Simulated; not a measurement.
# Angle-resolved view of monolayer T-MgBr2, part 2 of 3

Aim: the bands that angle-resolved photoemission would see on monolayer T-MgBr2, and the vacuum level.

DFT, PBEsol, plane-wave PAW, default files, scalar-relativistic (the session's first sound run).

So far, gap on the k-mesh (eV): step 2 (relaxing the atoms) 4.85.

### Step 3. Bands by layer (continued)

A(k,E), top over k along the path and E. Zero: valence-band maximum.

Ten even steps from '_' (0.01 eV⁻¹) to '@' (1.51 eV⁻¹), each cell a mean:
```
__________..::======--======------::......::::----::..______
............::::..::::..__..::::..::::::..........____......
________________::....::::::....::..........______....______
__________________..::..__..::::__________........__________
______________________..::..________________________________
____________________________________________________________
____________________________________________________________
____________________________________________________________
____________________________________________________________
____________________________________________________________
____________________________________________________________
____________________________________________________________
____________....::--==******==--::::....____________________
----------==**##%%%%@@@@@@@@@@@@##****++++++++++++++==------
::----++++++----====--......::====++========++++++==----::::
::------::----==::..____________::::::::::::::::::--==----::
====--------::..__________________..::::..__________..--====
====------::::::::..............::::::::--::::::::::------==
..........____________________________..::::::::::::::::....
____________________________________________________________
____________________________________________________________
____________________________________________________________
```
Columns: k along the path (Å⁻¹) from 0 to 2.60; rows upwards: E (eV) from -5.26 to 7.28.

A(k,E), middle over k along the path and E. Zero: valence-band maximum.

Values in eV⁻¹, 12 rows by 16 columns, each cell a mean:
```
0.277 0.275 0.295 0.312 0.187 0.124 0.059 0.088 0.157 0.207 0.214 0.261 0.318 0.246 0.159 0.270
0.087 0.080 0.056 0.058 0.145 0.125 0.107 0.110 0.153 0.176 0.225 0.237 0.229 0.248 0.194 0.092
0.011 0.010 0.009 0.009 0.012 0.067 0.134 0.110 0.023 0.011 0.016 0.031 0.046 0.025 0.012 0.011
0.006 0.005 0.005 0.005 0.005 0.006 0.009 0.008 0.005 0.005 0.006 0.007 0.008 0.007 0.006 0.006
0.005 0.004 0.004 0.004 0.004 0.005 0.005 0.005 0.004 0.004 0.005 0.005 0.005 0.005 0.005 0.005
0.006 0.006 0.006 0.006 0.006 0.007 0.008 0.008 0.007 0.006 0.006 0.006 0.006 0.006 0.006 0.006
0.016 0.017 0.020 0.023 0.030 0.049 0.077 0.062 0.039 0.028 0.023 0.020 0.018 0.017 0.016 0.016
0.210 0.194 0.193 0.197 0.227 0.285 0.264 0.279 0.260 0.227 0.221 0.225 0.232 0.201 0.197 0.210
0.104 0.182 0.205 0.204 0.148 0.045 0.025 0.030 0.093 0.151 0.145 0.176 0.187 0.221 0.204 0.107
0.367 0.289 0.260 0.245 0.242 0.241 0.236 0.238 0.243 0.250 0.269 0.185 0.145 0.156 0.232 0.363
0.037 0.046 0.037 0.027 0.027 0.034 0.039 0.037 0.030 0.027 0.042 0.106 0.134 0.125 0.080 0.039
0.007 0.007 0.006 0.006 0.006 0.006 0.006 0.006 0.006 0.006 0.006 0.008 0.009 0.008 0.008 0.007
```
Columns: k along the path (Å⁻¹) from 0 to 2.60; rows upwards: E (eV) from -5.26 to 7.28.

Peaks of A(k,E) at the labelled points: for each region the eleven nearest the zero at most, each over 6 % of that point's highest, and the highest may be left out; weight and spread sum the levels within three half widths or 0.3 eV, so near peaks share levels. Peaks of the spectral function, the first 40 of 54 rows:

| point | weight on | E (eV) | A (1/eV) | weight near the peak | rms spread of levels (eV) |
| --- | --- | --- | --- | --- | --- |
| K | total | -2.96 | 2.496 | 1 | 0 |
| K | total | -2.44 | 4.544 | 2 | 0 |
| K | total | -1.8 | 2.452 | 1 | 0 |
| K | total | -0.66 | 4.309 | 2 | 0 |
| K | total | 6.44 | 2.16 | 1 | 0 |
| K | top | -2.96 | 0.741 | 0.295 | 0 |
| K | top | -2.44 | 1.368 | 0.599 | 0 |
| K | top | -1.8 | 0.896 | 0.375 | 0 |
| K | top | -0.66 | 1.385 | 0.642 | 0 |
| K | top | 6.44 | 0.494 | 0.228 | 0 |
| K | middle | -2.96 | 0.386 | 0.154 | 0 |
| K | middle | -2.44 | 0.776 | 0.35 | 0 |
| K | middle | -1.82 | 0.139 | 0.04 | 0 |
| K | middle | -0.66 | 0.564 | 0.262 | 0 |
| K | middle | 6.44 | 0.836 | 0.388 | 0 |
| Γ | total | -2.94 | 2.158 | 1 | 0 |
| Γ | total | -0.34 | 5.77 | 5 | 0.208 |
| Γ | total | 0 | 5.124 | 4 | 0.168 |
| Γ | total | 4.86 | 2.183 | 1 | 0 |
| Γ | total | 5.96 | 2.241 | 1 | 0 |
| Γ | total | 7.16 | 4.321 | 2 | 0.008 |
| Γ | top | -2.94 | 0.547 | 0.252 | 0 |
| Γ | top | -0.34 | 1.995 | 1.745 | 0.206 |
| Γ | top | 0 | 1.875 | 1.444 | 0.168 |
| Γ | top | 4.86 | 0.629 | 0.288 | 0 |
| Γ | top | 5.96 | 0.693 | 0.311 | 0 |
| Γ | top | 7.16 | 1.183 | 0.549 | 0.007 |
| Γ | middle | -2.94 | 0.671 | 0.315 | 0 |
| Γ | middle | -0.36 | 0.488 | 0.393 | 0.203 |
| Γ | middle | -0.02 | 0.302 | 0.263 | 0.164 |
| Γ | middle | 4.86 | 0.365 | 0.17 | 0 |
| Γ | middle | 5.96 | 0.264 | 0.12 | 0 |
| Γ | middle | 7.16 | 0.129 | 0.058 | 0.007 |
| M | total | -3.44 | 2.288 | 1 | 0 |
| M | total | -2.86 | 2.308 | 1 | 0 |
| M | total | -1.18 | 4.012 | 2 | 0.054 |
| M | total | -0.58 | 3.372 | 2 | 0.091 |
| M | total | 5.44 | 2.168 | 1 | 0 |
| M | total | 6.74 | 2.317 | 1 | 0 |
| M | total | 7.24 | 2.308 | 1 | 0 |

The DOS has structure finer than the step of the table below, so its rows give means over 1 eV, whole bins alone (the curve runs from -15.5 to 8.81 eV). Peaks (eV: height): total -13.0: 9.40, -1.3: 4.94, -0.4: 8.90, 7.4: 5.55; Br 4p -2.8: 3.85, -1.3: 4.80, -0.4: 8.82; Br 4s -13.0: 9.26; Mg 3s -13.5: 0.349, -3.1: 0.610, 5.7: 0.776, 6.2: 1.39; Mg 3p* 6.9: 2.55, 7.4: 5.31, 8.2: 3.71.

* holds the states left over by the projection beside any projected weight of its own. Table of DOS by E, zero at the valence-band maximum; means over each step; values in states/eV/cell:

| E (eV) | total | Br 4p | Br 4s | Mg 3s | Mg 3p* |
| --- | --- | --- | --- | --- | --- |
| -14 | 0.310 | 0.00192 | 0.238 | 0.0702 | 0 |
| -13 | 3.69 | 0.0184 | 3.53 | 0.135 | 8.8e-5 |
| -12 | 5.4e-5 | 0 | 5.3e-5 | 0 | 0 |
| -11 | 0 | 0 | 0 | 0 | 0 |
| -10 | 0 | 0 | 0 | 0 | 0 |
| -9 | 0 | 0 | 0 | 0 | 0 |
| -8 | 0 | 0 | 0 | 0 | 0 |
| -7 | 0 | 0 | 0 | 0 | 0 |
| -6 | 0 | 0 | 0 | 0 | 0 |
| -5 | 0 | 0 | 0 | 0 | 0 |
| -4 | 0.0322 | 0.0251 | 3.8e-4 | 0.00653 | 2.2e-4 |
| -3 | 2.89 | 2.41 | 0.0863 | 0.358 | 0.0376 |
| -2 | 1.87 | 1.80 | 0.00337 | 0.0126 | 0.0517 |
| -1 | 4.67 | 4.57 | 0.00732 | 0.0136 | 0.0754 |
| 0 | 2.54 | 2.51 | 0.00149 | 0.00169 | 0.0218 |
| 1 | 0 | 0 | 0 | 0 | 0 |
| 2 | 0 | 0 | 0 | 0 | 0 |
| 3 | 0 | 0 | 0 | 0 | 0 |
| 4 | 0 | 0 | 0 | 0 | 0 |
| 5 | 0.174 | 0.0296 | 0.0205 | 0.0958 | 0.0285 |
| 6 | 1.78 | 0.330 | 0.0778 | 0.897 | 0.472 |
| 7 | 2.61 | 0.0792 | 0.0139 | 0.149 | 2.37 |
| 8 | 3.14 | 0.0592 | 0.00505 | 0.0457 | 3.03 |

This run's widths, added to any smearing of the DOS itself: Gaussian 0.3 eV, Lorentzian 0.2 eV plus 0.05 an eV of depth. Table of intensity by binding energy, zero at the valence-band maximum; values in % of the maximum within 13 eV:

| binding energy (eV) | 21.2 eV | 150 eV | 1486.7 eV | 9251.7 eV |
| --- | --- | --- | --- | --- |
| -1.0 | 2.10 | 2.20 | 2.17 | 1.35 |
| -0.5 | 4.83 | 4.94 | 4.90 | 2.95 |
| 0.0 | 30.2 | 30.3 | 30.2 | 17.7 |
| 0.5 | 99.4 | 99.4 | 99.4 | 58.0 |
| 1.0 | 64.4 | 64.8 | 64.6 | 37.8 |
| 1.5 | 51.3 | 51.8 | 51.5 | 30.3 |
| 2.0 | 29.4 | 30.1 | 29.8 | 17.7 |
| 2.5 | 37.8 | 40.1 | 39.1 | 24.0 |
| 3.0 | 38.1 | 44.1 | 41.3 | 26.8 |
| 3.5 | 13.7 | 16.0 | 14.8 | 9.43 |
| 4.0 | 3.38 | 3.99 | 3.73 | 2.50 |
| 4.5 | 1.60 | 1.98 | 1.86 | 1.35 |
| 5.0 | 0.992 | 1.32 | 1.23 | 0.984 |
| 5.5 | 0.689 | 1.02 | 0.939 | 0.833 |
| 6.0 | 0.511 | 0.867 | 0.786 | 0.776 |
| 6.5 | 0.397 | 0.793 | 0.707 | 0.773 |
| 7.0 | 0.318 | 0.770 | 0.675 | 0.812 |
| 7.5 | 0.262 | 0.789 | 0.681 | 0.890 |
| 8.0 | 0.219 | 0.848 | 0.721 | 1.01 |
| 8.5 | 0.186 | 0.955 | 0.801 | 1.19 |
| 9.0 | 0.161 | 1.12 | 0.933 | 1.46 |
| 9.5 | 0.140 | 1.39 | 1.14 | 1.85 |
| 10.0 | 0.123 | 1.80 | 1.47 | 2.45 |
| 10.5 | 0.109 | 2.49 | 2.02 | 3.45 |
| 11.0 | 0.0974 | 3.75 | 3.03 | 5.25 |
| 11.5 | - | 6.36 | 5.14 | 8.99 |
| 12.0 | - | 13.1 | 10.6 | 18.6 |
| 12.5 | - | 35.4 | 28.6 | 50.6 |
| 13.0 | - | 70.7 | 57.0 | 101 |
| 13.5 | - | 46.5 | 37.2 | 65.5 |
| 14.0 | - | 18.7 | 14.9 | 26.1 |
| 14.5 | - | 8.15 | 6.52 | 11.4 |
| 15.0 | - | 4.45 | 3.57 | 6.24 |

Maxima picked by a test of local sharpness, so broad peaks and shoulders can be missing; peaks within 0.45 eV of a curve's cut are left out. Valence peaks, by row:

| photon energy (eV) | binding energy (eV) | height (% of the maximum within 13 eV) | main shell | its share (%) |
| --- | --- | --- | --- | --- |
| 21.2 | 2.762 | 43.5 | Br 4p | 99.6 |
| 21.2 | 0.5121 | 100 | Br 4p | 99.98 |
| 150 | 13.06 | 71.32 | Br 4s | 98.29 |
| 150 | 2.812 | 48.8 | Br 4p | 87.77 |
| 150 | 0.5121 | 100 | Br 4p | 99.35 |
| 1487 | 13.06 | 57.46 | Br 4s | 98.94 |
| 1487 | 2.812 | 46.4 | Br 4p | 92.67 |
| 1487 | 0.5121 | 100 | Br 4p | 99.73 |
| 9252 | 13.06 | 101.6 | Br 4s | 99.65 |
| 9252 | 2.812 | 29.83 | Br 4p | 83.75 |
| 9252 | 0.5121 | 58.37 | Br 4p | 99.28 |

From the valence-band maximum. The planar mean, electrostatic potential by z:

z (Å), planar mean, electrostatic potential (eV) and a bar from the least value:
```
      0.0       7.34 ##############################
      0.5       7.34 ##############################
      1.0       7.34 ##############################
      1.5       7.34 ##############################
      2.0       7.34 ##############################
      2.5       7.34 ##############################
      3.0       7.34 ##############################
      3.5       7.34 ##############################
      4.0       7.34 ##############################
      4.5       7.34 ##############################
      5.0       7.33 ##############################
      5.5       7.29 ##############################
      6.0       7.04 #############################
      6.5       5.86 ###########################
      7.0      -0.30 ##############
      7.5      -6.97 #
      8.0      -4.74 #####
      8.5      -1.12 #############
      9.0      -5.28 ####
      9.5      -2.13 ##########
     10.0      -3.06 #########
     10.5      -7.22 
     11.0      -2.74 #########
     11.5       5.09 #########################
     12.0       6.89 #############################
     12.5       7.25 ##############################
     13.0       7.33 ##############################
     13.5       7.34 ##############################
     14.0       7.34 ##############################
     14.5       7.34 ##############################
     15.0       7.34 ##############################
     15.5       7.34 ##############################
     16.0       7.34 ##############################
     16.5       7.34 ##############################
     17.0       7.34 ##############################
     17.5       7.34 ##############################
```

The intensity has structure finer than the step of the table below, so its rows give means over 1 eV, whole bins alone (the curve runs from -15.5 to 1.41 eV). Peaks (eV: height): Br K-beta valence -1.0: 100.0; Br K-beta valence, E along x -1.1: 98.3; Br K-beta valence, E along y -1.1: 98.3; Br K-beta valence, E along z -0.8: 104; Br L3-N1 -13.1: 99.9.

Shapes are the site's partial DOS without matrix elements, which overweights lines from ligand s bands. Table of intensity by emission energy less the core level's binding energy, zero at the valence-band maximum; means over each step; values in % of the unpolarised maximum:

| emission energy less the core level's binding energy (eV) | Br K-beta valence | Br K-beta valence, E along x | Br K-beta valence, E along y | Br K-beta valence, E along z | Br L3-N1 | Mg L2,3 |
| --- | --- | --- | --- | --- | --- | --- |
| -14 | 1.62 | 1.58 | 1.58 | 1.71 | 56.0 | 16.9 |
| -13 | 1.92 | 1.87 | 1.87 | 2.02 | 92.8 | 22.8 |
| -12 | 2.21 | 2.19 | 2.19 | 2.26 | 47.9 | 3.80 |
| -11 | 2.62 | 2.62 | 2.62 | 2.62 | 17.7 | 1.09 |
| -10 | 3.23 | 3.25 | 3.25 | 3.18 | 8.48 | 0.548 |
| -9 | 4.14 | 4.18 | 4.18 | 4.04 | 4.92 | 0.359 |
| -8 | 5.52 | 5.60 | 5.60 | 5.36 | 3.22 | 0.289 |
| -7 | 7.77 | 7.92 | 7.92 | 7.49 | 2.31 | 0.291 |
| -6 | 11.8 | 12.1 | 12.1 | 11.2 | 1.79 | 0.387 |
| -5 | 19.8 | 20.3 | 20.3 | 18.6 | 1.59 | 0.806 |
| -4 | 36.5 | 37.7 | 37.7 | 34.1 | 2.10 | 10.5 |
| -3 | 62.3 | 63.9 | 63.9 | 59.0 | 3.63 | 72.7 |
| -2 | 85.1 | 86.3 | 86.3 | 82.6 | 2.21 | 8.69 |
| -1 | 98.1 | 96.5 | 96.5 | 101 | 1.24 | 3.92 |
| 0 | 76.8 | 73.8 | 73.8 | 82.8 | 0.799 | 0.852 |

The spectra weight each projected shell by its atomic cross section (Dirac–Hartree–Slater) and angular factor, for unpolarised light with the analyser at 54.7° from the beam. Broadening, on top of any smearing of the DOS itself: a Gaussian of 0.3 eV and a Lorentzian of 0.2 eV plus 0.05 times the binding energy (full widths), Fermi edge at 77 K. Each atom is damped by exp[−depth/(λ cos θ)], θ = 45° from the normal, λ from the universal curve. Curves are cut 10 eV under the photon energy, above any shell that the free atom's threshold puts out of reach, or at the lower edge of the window: 11.2 eV at 21.2 eV, 15.5 eV at 150 eV, 15.5 eV at 1486.7 eV and 15.5 eV at 9251.7 eV. A star in tables and legends marks shells that hold the states left over by the projection (1.2 % of the filled ones), a stand-in for orbitals that the files don't project on. Dipole terms alone, which is rough above 3 keV; no background, satellites or final-state effects.

Share of each shell in the spectrum's area (%), by photon energy:

| shell | 21.2 eV | 150 eV | 1486.7 eV | 9251.7 eV |
| --- | --- | --- | --- | --- |
| Br 4s | 0.0 | 36.8 | 32.5 | 59.6 |
| Br 4p | 99.8 | 61.0 | 66.7 | 39.9 |
| Mg 3s | 0.1 | 1.9 | 0.7 | 0.4 |

Cross sections used, in Mb an electron:

| shell | 21.2 eV | 150 eV | 1486.7 eV | 9251.7 eV |
| --- | --- | --- | --- | --- |
| Br 4s | - | 0.046 | 0.0013 | 2.9e-5 |
| Br 4p | 3.2 | 0.026 | 8.7e-4 | 6.5e-6 |
| Mg 3s | 0.12 | 0.016 | 1.8e-4 | 1.4e-6 |

Run time: 4.2 s on 4 threads of Arm Neoverse V1, shared host (SCF, states at listed k-points, fields at the nuclei and DOS, PBEsol, MgBr2, 3 atoms, k-mesh 12×12×1, cutoff 420 eV).

(Part 2 of 3 ends here.)

[Logs are printed without paths, hosts, clocks, repeated set-up lines and the standing remarks that a program may print on its own settings, such as how far it seeks lower states.]

[Hosts, paths, dates, database ids (printed as entryN), source tags and the programs' standing remarks are cut or masked in the printed files.]

[Maps of the electrostatic potential energy from the program leave out the sawtooth potential of an applied field or a dipole correction, so their vacuum need not be flat; work functions include it.]
